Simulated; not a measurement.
## Na3WO4Cl (P4/nmm): G0W0 under other settings

Aim: change settings of a G0W0 run on Na3WO4Cl (P4/nmm) and see what moves.

Program: an electronic-structure code. Level of theory: G0W0 on PBE, plane waves, PAW; PAW set soft_1. Results are calculated unless marked as measured.

Report form: the programs' logs are mostly left out.

**1. Starting point**

It takes space group P4/nmm (No. 129, tetragonal). Conventional cell: a = 7.518 Å, b = 7.518 Å, c = 5.360 Å, α = 90.00°, β = 90.00°, γ = 90.00°. Nearest to Na lie 4 O at 2.35 Å and 2 Cl at 2.59 to 2.77 Å. Na has 4 O at 2.51 Å and 2 Cl at 2.79 Å nearest. Nearest to W lie 4 O at 1.79 Å. Nearest to Cl lie 6 Na at 2.59 to 2.79 Å. O has 1 W at 1.79 Å and 3 Na at 2.35 to 2.51 Å nearest. Farther neighbours and most contacts between anions are not listed.

Geometry: measured cell, ions relaxed with PBE. The runs that relaxed it are not among those shown. Spin-orbit coupling is left out unless a step names it.

**2. The base run: 2×2×2 mesh, 473 empty bands, screening to 78 eV, PAW set soft_1 files**

G0W0 replaces the xc potential by the self-energy, built once from these orbitals. Only a window of levels is corrected, while the sums run over the empty bands that the input names. This step takes PAW set soft_1 files.

input.yaml

```yaml
crystal:
  lattice:
    - [7.5181, 0.0, 0.0]
    - [0.0, 7.5181, 0.0]
    - [0.0, 0.0, 5.36]
  atoms:
    - { symbol: Na, position: [0.5, 0.0, 0.3583961323] }
    - { symbol: Na, position: [0.0, 0.5, 0.6416038677] }
    - { symbol: Na, position: [0.75, 0.25, 0.0] }
    - { symbol: Na, position: [0.25, 0.25, 0.0] }
    - { symbol: Na, position: [0.25, 0.75, 0.0] }
    - { symbol: Na, position: [0.75, 0.75, 0.0] }
    - { symbol: W, position: [0.0, 0.0, 0.5] }
    - { symbol: W, position: [0.5, 0.5, 0.5] }
    - { symbol: Cl, position: [0.5, 0.0, 0.842004016] }
    - { symbol: Cl, position: [0.0, 0.5, 0.157995984] }
    - { symbol: O, position: [0.8093847799, 0.0, 0.2988767308] }
    - { symbol: O, position: [0.5, 0.3093847799, 0.2988767308] }
    - { symbol: O, position: [0.1906152201, 0.0, 0.2988767308] }
    - { symbol: O, position: [0.5, 0.6906152201, 0.2988767308] }
    - { symbol: O, position: [0.3093847799, 0.5, 0.7011232692] }
    - { symbol: O, position: [0.0, 0.1906152201, 0.7011232692] }
    - { symbol: O, position: [0.6906152201, 0.5, 0.7011232692] }
    - { symbol: O, position: [0.0, 0.8093847799, 0.7011232692] }
kpoints:
  mp_grid: { grid: [2, 2, 2] }
hamiltonian:
  xc: pbe
  pseudopotentials: { kind: paw, paw: { folder: soft_1 } }
scf:
  occupations: { method: fixed }
gw:
  n_empty_bands: 473
  ecut_chi: 78
  qp_bands: [v4, c4]
  qp_kpoints: band_edges
  screening: { model: contour_deformation }
```

Started as:

```console
> dft run input.yaml --threads 2 --pin off --max-ram 92160MiB --backend cuda --events-out ev --progress --plain --runs-dir out --devices 1 --max-vram 13GiB
```

Run time: 48 s. Hardware: 1 × NVIDIA H100 80GB HBM3 (shared by 6 runs) with 2 threads of AMD EPYC 7R13 (Zen 3), shared host; peak memory 1.7 GiB.

This step gave:

```
bands summed                                 : 545
RPA ε∞ on this mesh (eigenvalues)            : 2.471, 2.471, 2.486
plane waves in the screening matrix          : 487
q-points in the mesh                         : 8
G0W0 gap on the mesh                         : 6.738 eV
k of the valence top                         : -0.5, -0.5, -0.5
k of the conduction bottom                   : 0, 0, 0
starting gap on the mesh                     : 4.665 eV
Z at the valence top                         : 0.7632
Z at the conduction bottom                   : 0.8493
least direct G0W0 gap on the computed points : 6.749 eV
```

The gap on the mesh goes from 4.66 eV to 6.74 eV, a correction of +2.07 eV. Between the two edge states, bare exchange in place of the xc potential would open the gap by 9.61 eV, and correlation takes back 7.54 eV.

**3. Variant: wider window of levels**

Changes to input.yaml since step 2:

```diff
@@ -32,6 +32,6 @@
 gw:
-  n_empty_bands: 473
-  ecut_chi: 78
-  qp_bands: [v4, c4]
-  qp_kpoints: band_edges
+  n_empty_bands: 687
+  ecut_chi: 100
+  qp_bands: [v8, c6]
+  qp_kpoints: [[0, 0, 0]]
   screening: { model: contour_deformation }
```

Elapsed: 24 s, on 1 × NVIDIA H100 80GB HBM3 (shared by 6 runs) with 2 threads; peak memory 1.9 GiB; 32 s of CPU time.

Absolute levels on the run's own zero. QP, by row:

| k index | band | KS (eV) | Sigma_x (eV) | Sigma_c (eV) | Vxc (eV) | Z | QP linearised (eV) | QP (eV) | source | doubts |
| --- | --- | --- | --- | --- | --- | --- | --- | --- | --- | --- |
| 0 | 65 | 1.877 | -21.48 | 2.909 | -16.78 | 0.7957 | 0.0435 | 0.0855 | root |  |
| 0 | 66 | 1.962 | -24.63 | 4.209 | -19.22 | 0.7592 | 0.7402 | 0.7614 | root |  |
| 0 | 67 | 1.989 | -25.54 | 4.335 | -20.03 | 0.7633 | 0.7988 | 0.8186 | root |  |
| 0 | 68 | 2.179 | -24.9 | 4.223 | -19.5 | 0.7602 | 0.9809 | 1.001 | root |  |
| 0 | 69 | 2.179 | -24.9 | 4.223 | -19.5 | 0.7602 | 0.9809 | 1.001 | root |  |
| 0 | 70 | 2.334 | -24.9 | 4.109 | -19.62 | 0.7629 | 1.143 | 1.162 | root |  |
| 0 | 71 | 2.334 | -24.9 | 4.109 | -19.62 | 0.7629 | 1.143 | 1.162 | root |  |
| 0 | 72 | 2.462 | -25.33 | 4.135 | -20.1 | 0.7609 | 1.354 | 1.37 | root |  |
| 0 | 73 | 7.147 | -7.487 | -3.303 | -11.8 | 0.8482 | 8.168 | 8.16 | root |  |
| 0 | 74 | 7.532 | -15.02 | -3.602 | -20.41 | 0.8109 | 9.358 | 9.327 | root |  |
| 0 | 75 | 7.833 | -13.91 | -3.587 | -19.19 | 0.8148 | 9.557 | 9.53 | root |  |
| 0 | 76 | 8.022 | -13.22 | -3.544 | -18.38 | 0.8195 | 9.662 | 9.638 | root |  |
| 0 | 77 | 8.048 | -16.6 | -3.567 | -22.14 | 0.7972 | 10.07 | 10.03 | root |  |
| 0 | 78 | 8.727 | -11.78 | -3.354 | -16.64 | 0.8234 | 10.25 | 10.23 | root |  |

Against the base:

| setting | base | variant |
| --- | --- | --- |
| empty bands | 473 | 687 |
| screening cutoff (eV) | 78 | 100 |
| levels asked | v4 to c4 | v8 to c6 |
| points asked | band edges | [[0, 0, 0]] |

**4. Variant: other PAW set**

This step: G0W0 on PBE, plane waves, PAW.

Changes to input.yaml since step 3:

```diff
@@ -28,3 +28,3 @@
   xc: pbe
-  pseudopotentials: { kind: paw, paw: { folder: soft_1 } }
+  pseudopotentials: { kind: paw, source: dft }
 scf:
@@ -34,4 +34,4 @@
   ecut_chi: 100
-  qp_bands: [v8, c6]
-  qp_kpoints: [[0, 0, 0]]
+  qp_bands: [v4, c4]
+  qp_kpoints: band_edges
   screening: { model: contour_deformation }
```

Elapsed: 49 s, on 1 × NVIDIA H100 80GB HBM3 (shared by 6 runs) with 2 threads; peak memory 3.7 GiB.

The G0W0 gap on the mesh is 6.780 eV.

Against the base:

| setting | base | variant |
| --- | --- | --- |
| files | PAW set soft_1 | hard PAW |
| empty bands | 473 | 687 |
| screening cutoff (eV) | 78 | 100 |

| quantity | variant | base |
| --- | --- | --- |
| starting gap on the mesh | 4.665 | 4.665 |
| G0W0 gap on the mesh | 6.780 | 6.738 |
| least direct G0W0 gap on the computed points | 6.792 | 6.749 |
| Z at the valence top | 0.761 | 0.763 |
| Z at the conduction bottom | 0.848 | 0.849 |

**5. What came out**

```yaml
base: 6.74 eV, 48 s
wider_window_of_levels: direct gap at the listed points 6.79 eV, 24 s
other_paw_set: 6.78 eV, 49 s
```

What this shows: Wider window of levels: only the listed points were computed; the least direct gap there is 6.79 eV, with empty bands, screening cutoff, levels asked and points asked changed against the base. Other PAW set: the gap moves by +0.04 eV (the plane-wave cutoff goes from 420 to 930 eV). The variant differs from the base in files, empty bands and screening cutoff together, so the change can't be laid to one of them. All runs here use a coarse mesh and modest cutoffs; they test settings and are not final values. The 2×2×2 mesh is coarse for this cell (its supercell is 11 Å along the shortest edge). The RPA ε∞ on it, from the PBE start, is 2.47 and 2.49; such meshes misread the long-range screening, most where the gap is narrow. The many-body steps are scalar-relativistic: spin-orbit coupling is not in them.

[Paths, hosts, dates, memory and timing lines, banners, echoed tables and standing remarks are left out of the program output.]

[Logs are printed without paths, hosts, clocks, repeated set-up lines and the standing remarks that a program may print on its own settings, such as how far it seeks lower states.]

[Runs of the session that timed out or met a known fault of the program may be left out.]

[Cells called generated may have been cut or substituted from an entry of the Crystallography Open Database or the Materials Project.]

[Hosts, paths, dates, database ids (printed as entryN), source tags and the programs' standing remarks are cut or masked in the printed files.]
